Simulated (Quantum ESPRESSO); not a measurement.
## Carriers in BaO2

Aim: where do the bands of BaO2 have their extrema, how heavy are electrons and holes, and what Seebeck coefficient follows?

Main program and level: Quantum ESPRESSO 7.5; DFT LDA, scalar-relativistic, plane waves, GBRV ultrasoft pseudopotentials.

### Step 1. Set-up

Symmetry: Cmmm, No. 65, orthorhombic system. The conventional cell has a = 3.875 Å, b = 7.921 Å, c = 3.664 Å, α = 90.00°, β = 90.00°, γ = 90.00°. Ba has 8 O at 2.77 Å nearest. Nearest to O lie 1 O at 1.52 Å and 4 Ba at 2.77 Å. Farther neighbours and most contacts between anions are not listed.

### Step 2. A first look on a coarse mesh

A coarse mesh with broad smearing shows cheaply whether there is a gap and how far the cell is from rest. The later settings follow from it.

Input file probe.in:

```
 &control
    calculation='scf',
    prefix='x',
    outdir='./tmp',
    pseudo_dir='./pseudo',
    tprnfor=.true.,
    tstress=.true.,
    verbosity='high',
 /
 &system
    ibrav=0,
    nat=3,
    ntyp=2,
    ecutwfc=45.0,
    ecutrho=270.0,
    occupations='smearing',
    smearing='gaussian',
    degauss=0.01,
 /
 &electrons
    conv_thr=1.0d-07,
    mixing_beta=0.7,
    electron_maxstep=100,
 /
ATOMIC_SPECIES
 Ba    137.3270  Ba.upf
 O      15.9990  O.upf
CELL_PARAMETERS angstrom
     1.937700000   -3.960469000    0.000000000
     1.937700000    3.960469000    0.000000000
     0.000000000    0.000000000    3.663740000
ATOMIC_POSITIONS crystal
 Ba     0.000000000   0.000000000   0.000000000
 O      0.403853000   0.596147000   0.500000000
 O      0.596147000   0.403853000   0.500000000
K_POINTS automatic
 6 6 6 0 0 0
```

Launch:

```
$ OMP_NUM_THREADS=1 mpirun -n 4 pw.x -nk 4 -in probe.in > probe.out
```

The log of the run:

```text
Program PWSCF v.7.5

     This program is part of the open-source Quantum ESPRESSO suite
     for quantum simulation of materials; please cite
         "P. Giannozzi et al., J. Phys.:Condens. Matter 21 395502 (2009);
         "P. Giannozzi et al., J. Phys.:Condens. Matter 29 465901 (2017);
         "P. Giannozzi et al., J. Chem. Phys. 152 154105 (2020);
     in publications or presentations arising from this work. More details at

     Message from routine setup:
     using ibrav=0 with symmetry is DISCOURAGED, use correct ibrav instead

     G-vector sticks info
     --------------------
     sticks:   dense  smooth     PW     G-vecs:    dense   smooth      PW
     Sum        1173     785    259                28433    15513    2903

     Using Slab Decomposition

     bravais-lattice index     =            0
     lattice parameter (alat)  =       8.3320  a.u.
     unit-cell volume          =     379.4761 (a.u.)^3
     number of atoms/cell      =            3
     number of atomic types    =            2
     number of electrons       =        22.00
     number of Kohn-Sham states=           15
     kinetic-energy cutoff     =      45.0000  Ry
     charge density cutoff     =     270.0000  Ry
     scf convergence threshold =      1.0E-07
     mixing beta               =       0.7000
     number of iterations used =            8  plain     mixing
     Exchange-correlation= SLA  PZ   NOGX NOGC
                           (   1   1   0   0   0   0   0)

     celldm(1)=   8.331956  celldm(2)=   0.000000  celldm(3)=   0.000000
     celldm(4)=   0.000000  celldm(5)=   0.000000  celldm(6)=   0.000000

     crystal axes: (cart. coord. in units of alat)
               a(1) = (   0.439479  -0.898253   0.000000 )
               a(2) = (   0.439479   0.898253   0.000000 )
               a(3) = (   0.000000   0.000000   0.830953 )

     reciprocal axes: (cart. coord. in units 2 pi/alat)
               b(1) = (  1.137710 -0.556636  0.000000 )
               b(2) = (  1.137710  0.556636 -0.000000 )
               b(3) = ( -0.000000  0.000000  1.203437 )

     PseudoPot. # 1 for Ba read from file:
     ./pseudo/Ba.upf
     Pseudo is Ultrasoft + core correction, Zval = 10.0
     Using radial grid of  907 points,  7 beta functions with:
                l(1) =   0
                l(2) =   0
                l(3) =   1
                l(4) =   1
                l(5) =   2
                l(6) =   2
                l(7) =   3
     Q(r) pseudized with  6 coefficients,  rinner =    1.700   1.700   1.700
                                                       1.700   1.700   1.700
                                                       1.700

     PseudoPot. # 2 for O  read from file:
     ./pseudo/O.upf
     Pseudo is Ultrasoft + core correction, Zval =  6.0
     Using radial grid of  737 points,  5 beta functions with:
                l(1) =   0
                l(2) =   0
                l(3) =   1
                l(4) =   1
                l(5) =   2
     Q(r) pseudized with  8 coefficients,  rinner =    0.900   0.900   0.900
                                                       0.900   0.900

     atomic species   valence    mass     pseudopotential
     Ba               10.00   137.32700     Ba( 1.00)
     O                 6.00    15.99900     O ( 1.00)

      8 Sym. Ops., with inversion, found

                                    s                        frac. trans.

      isym =  1     identity

 cryst.   s( 1) = (     1          0          0      )
                  (     0          1          0      )
                  (     0          0          1      )

 cart.    s( 1) = (  1.0000000  0.0000000  0.0000000 )
                  ( -0.0000000  1.0000000  0.0000000 )
                  (  0.0000000  0.0000000  1.0000000 )

      isym =  2     180 deg rotation - cart. axis [0,0,1]

 cryst.   s( 2) = (    -1          0          0      )
                  (     0         -1          0      )
                  (     0          0          1      )

 cart.    s( 2) = ( -1.0000000 -0.0000000  0.0000000 )
                  (  0.0000000 -1.0000000  0.0000000 )
                  (  0.0000000  0.0000000  1.0000000 )

      isym =  3     180 deg rotation - cart. axis [0,1,0]

 cryst.   s( 3) = (     0         -1          0      )
                  (    -1          0          0      )
                  (     0          0         -1      )

 cart.    s( 3) = ( -1.0000000  0.0000000  0.0000000 )
                  (  0.0000000  1.0000000  0.0000000 )
                  (  0.0000000  0.0000000 -1.0000000 )

      isym =  4     180 deg rotation - cart. axis [1,0,0]

 cryst.   s( 4) = (     0          1          0      )
                  (     1          0          0      )
                  (     0          0         -1      )

 cart.    s( 4) = (  1.0000000 -0.0000000  0.0000000 )
                  ( -0.0000000 -1.0000000  0.0000000 )
                  (  0.0000000  0.0000000 -1.0000000 )

      isym =  5     inversion

 cryst.   s( 5) = (    -1          0          0      )
[...]
cart.    s( 5) = ( -1.0000000 -0.0000000  0.0000000 )
[...]
isym =  6     inv. 180 deg rotation - cart. axis [0,0,1]

 cryst.   s( 6) = (     1          0          0      )
[...]
cart.    s( 6) = (  1.0000000  0.0000000  0.0000000 )
[...]
isym =  7     inv. 180 deg rotation - cart. axis [0,1,0]

 cryst.   s( 7) = (     0          1          0      )
                  (     1          0          0      )
                  (     0          0          1      )

 cart.    s( 7) = (  1.0000000 -0.0000000  0.0000000 )
                  ( -0.0000000 -1.0000000  0.0000000 )
                  (  0.0000000  0.0000000  1.0000000 )

      isym =  8     inv. 180 deg rotation - cart. axis [1,0,0]

 cryst.   s( 8) = (     0         -1          0      )
                  (    -1          0          0      )
                  (     0          0          1      )

 cart.    s( 8) = ( -1.0000000  0.0000000  0.0000000 )
                  (  0.0000000  1.0000000  0.0000000 )
                  (  0.0000000  0.0000000  1.0000000 )

   Cartesian axes

     site n.     atom                  positions (alat units)
         1        Ba     tau(   1) = (   0.0000000   0.0000000   0.0000000  )
         2        O      tau(   2) = (   0.4394793   0.1727286   0.4154766  )
         3        O      tau(   3) = (   0.4394793  -0.1727286   0.4154766  )

   Crystallographic axes

     site n.     atom                  positions (cryst. coord.)
[...]
k = 0.7585-0.0000 0.2006 (  1939 PWs)   bands (ev):

[...]
k = 0.7585-0.0000 0.4011 (  1937 PWs)   bands (ev):

[...]
k = 0.7585-0.0000-0.6017 (  1944 PWs)   bands (ev):

[...]
k =-0.1896-0.4639 0.0000 (  1932 PWs)   bands (ev):

[...]
k =-0.1896-0.4639 0.2006 (  1935 PWs)   bands (ev):

[...]
k =-0.1896-0.4639 0.4011 (  1936 PWs)   bands (ev):

[...]
k =-0.1896-0.4639-0.6017 (  1936 PWs)   bands (ev):

[...]
k =-0.0000-0.3711 0.0000 (  1938 PWs)   bands (ev):

[...]
occupation numbers
[...]
k =-0.0000-0.3711 0.2006 (  1934 PWs)   bands (ev):

[...]
occupation numbers
[...]
k =-0.0000-0.3711 0.4011 (  1929 PWs)   bands (ev):

[...]
occupation numbers
[...]
k =-0.0000-0.3711-0.6017 (  1954 PWs)   bands (ev):

[...]
occupation numbers
[...]
k =-1.1377 0.0000 0.0000 (  1952 PWs)   bands (ev):

   -19.4149 -12.9062  -7.6131  -4.3900  -4.1703  -4.0585   2.4280   3.7149
     3.7993   6.3084   6.7266   9.3991   9.8321  12.0258  14.3068

     occupation numbers
     1.0000   1.0000   1.0000   1.0000   1.0000   1.0000   1.0000   1.0000
     1.0000   1.0000   1.0000   0.0000   0.0000   0.0000   0.0000

          k =-1.1377 0.0000 0.2006 (  1928 PWs)   bands (ev):

   -19.3617 -12.9849  -7.5222  -4.2943  -4.2869  -4.1973   2.4421   3.3689
     3.4115   6.3023   6.7717   9.7942  10.1610  12.8046  13.6205

     occupation numbers
     1.0000   1.0000   1.0000   1.0000   1.0000   1.0000   1.0000   1.0000
     1.0000   1.0000   1.0000   0.0000   0.0000   0.0000   0.0000

          k =-1.1377 0.0000 0.4011 (  1944 PWs)   bands (ev):

   -19.2507 -13.1509  -7.3167  -4.5456  -4.4352  -4.0859   2.4680   2.7097
     2.7475   6.3313   6.8650   9.6230  11.8855  12.7601  14.3376

     occupation numbers
     1.0000   1.0000   1.0000   1.0000   1.0000   1.0000   1.0000   1.0000
     1.0000   1.0000   1.0000   0.0000   0.0000   0.0000   0.0000

          k =-1.1377 0.0000-0.6017 (  1932 PWs)   bands (ev):

   -19.1927 -13.2383  -7.1978  -4.6920  -4.5368  -3.9715   2.3897   2.4493
     2.4846   6.3700   6.9133   9.4780  12.5196  12.9509  14.7781

     occupation numbers
     1.0000   1.0000   1.0000   1.0000   1.0000   1.0000   1.0000   1.0000
     1.0000   1.0000   1.0000   0.0000   0.0000   0.0000   0.0000

     the Fermi energy is     8.0541 ev

!    total energy              =    -135.01757317 Ry
     estimated scf accuracy    <       0.00000003 Ry
     smearing contrib. (-TS)   =      -0.00000000 Ry
     internal energy E=F+TS    =    -135.01757317 Ry

     The total energy is F=E-TS. E is the sum of the following terms:
     one-electron contribution =     -33.79209540 Ry
     hartree contribution      =      29.02078952 Ry
     xc contribution           =     -41.99117932 Ry
     ewald contribution        =     -88.25508797 Ry

     convergence has been achieved in   8 iterations

     negative rho (up, down):  8.879E-02 0.000E+00

     Forces acting on atoms (cartesian axes, Ry/au):

     atom    1 type  1   force =     0.00000000    0.00000000    0.00000000
     atom    2 type  2   force =     0.00000000   -0.02763891    0.00000000
     atom    3 type  2   force =    -0.00000000    0.02763891    0.00000000
     The non-local contrib.  to forces
     atom    1 type  1   force =     0.00000000    0.00000000    0.00000000
     atom    2 type  2   force =     0.00000000   -1.28839957    0.00000000
     atom    3 type  2   force =    -0.00000000    1.28839957    0.00000000
     The ionic contribution  to forces
     atom    1 type  1   force =    -0.00000000   -0.00000000    0.00000000
     atom    2 type  2   force =     0.00000000    8.11048303    0.00000000
     atom    3 type  2   force =     0.00000000   -8.11048303    0.00000000
     The local contribution  to forces
     atom    1 type  1   force =     0.00000000   -0.00000000    0.00000000
     atom    2 type  2   force =     0.00000000   -6.85929426   -0.00000000
     atom    3 type  2   force =     0.00000000    6.85929426   -0.00000000
     The core correction contribution to forces
     atom    1 type  1   force =     0.00000000   -0.00000000   -0.00000000
     atom    2 type  2   force =     0.00000000    0.00947447   -0.00000000
     atom    3 type  2   force =     0.00000000   -0.00947447   -0.00000000
     The Hubbard contrib.    to forces
     atom    1 type  1   force =     0.00000000    0.00000000    0.00000000
     atom    2 type  2   force =     0.00000000    0.00000000    0.00000000
     atom    3 type  2   force =     0.00000000    0.00000000    0.00000000
     The SCF correction term to forces
     atom    1 type  1   force =     0.00000000    0.00000000   -0.00000000
     atom    2 type  2   force =    -0.00000000    0.00009742    0.00000000
     atom    3 type  2   force =    -0.00000000   -0.00009742    0.00000000

     Total force =     0.039087     Total SCF correction =     0.000138

     Computing stress (Cartesian axis) and pressure

     negative rho (up, down):  8.879E-02 0.000E+00
          total   stress  (Ry/bohr**3)                   (kbar)     P=      -68.45
  -0.00049428   0.00000000   0.00000000          -72.71        0.00        0.00
   0.00000000  -0.00043071   0.00000000            0.00      -63.36        0.00
   0.00000000   0.00000000  -0.00047087            0.00        0.00      -69.27

     kinetic stress (kbar)  11459.68      0.00      0.00
                               -0.00  10138.75      0.00
                                0.00      0.00  11405.58

     local   stress (kbar)  -4192.54     -0.00      0.00
                               -0.00   2777.85     -0.00
                                0.00     -0.00  -2726.71

     nonloc. stress (kbar)   1293.20     -0.00      0.00
                               -0.00   1213.93      0.00
                                0.00      0.00   1293.95

     hartree stress (kbar)   4650.69      0.00      0.00
                                0.00   2602.47      0.00
                                0.00      0.00   3996.84

     exc-cor stress (kbar)   5072.31      0.00      0.00
                                0.00   5072.31      0.00
                                0.00      0.00   5072.31

     corecor stress (kbar)  -8376.12      0.00      0.00
                                0.00  -8371.02     -0.00
                                0.00     -0.00  -8376.45

     ewald   stress (kbar)  -9979.92      0.00     -0.00
                                0.00 -13497.64     -0.00
                               -0.00     -0.00 -10734.80

     hubbard stress (kbar)      0.00      0.00      0.00
                                0.00      0.00      0.00
[...]
DFT-D   stress (kbar)      0.00      0.00      0.00
[...]
XDM     stress (kbar)      0.00      0.00      0.00
[...]
dft-nl  stress (kbar)      0.00      0.00      0.00
                                0.00      0.00      0.00
                                0.00      0.00      0.00

     TS-vdW  stress (kbar)      0.00      0.00      0.00
                                0.00      0.00      0.00
                                0.00      0.00      0.00

     MDB     stress (kbar)      0.00      0.00      0.00
                                0.00      0.00      0.00
                                0.00      0.00      0.00

     3D-RISM stress (kbar)      0.00      0.00      0.00
                                0.00      0.00      0.00
                                0.00      0.00      0.00

     Writing all to output data dir ./tmp/x.save/ :
     XML data file, charge density, pseudopotentials, collected wavefunctions

   JOB DONE.
```

Elapsed: 8.3 s, on 4 MPI ranks of Arm Neoverse V1, shared host; peak memory 0.11 GiB.

A gap read on the k-mesh alone can miss the band edges.

This step gave:

```
free energy                  : -1837.0077 eV
energy per atom              : -612.3359 eV
volume per atom              : 18.74 Å³
pressure                     : -6.845 GPa
gap on the ground-state mesh : 2.276 eV
```

Force by atom:

```tsv
atom	x (eV/Å)	y (eV/Å)	z (eV/Å)	size
Ba1	0.000	0.000	0.000	0.000
O2	0.000	-0.711	0.000	0.711
O3	0.000	0.711	0.000	0.711
```

The cell starts stretched (-6.8 GPa), and the mesh shows a gap of 2.28 eV.

(Part 1 of 5 ends here.)

[Launcher and loader lines and one remark on files are left out of these logs.]

[Logs are printed without paths, hosts, clocks, repeated set-up lines and the standing remarks that a program may print on its own settings, such as how far it seeks lower states.]

[Hosts, paths, dates, database ids (printed as entryN), source tags and the programs' standing remarks are cut or masked in the printed files.]
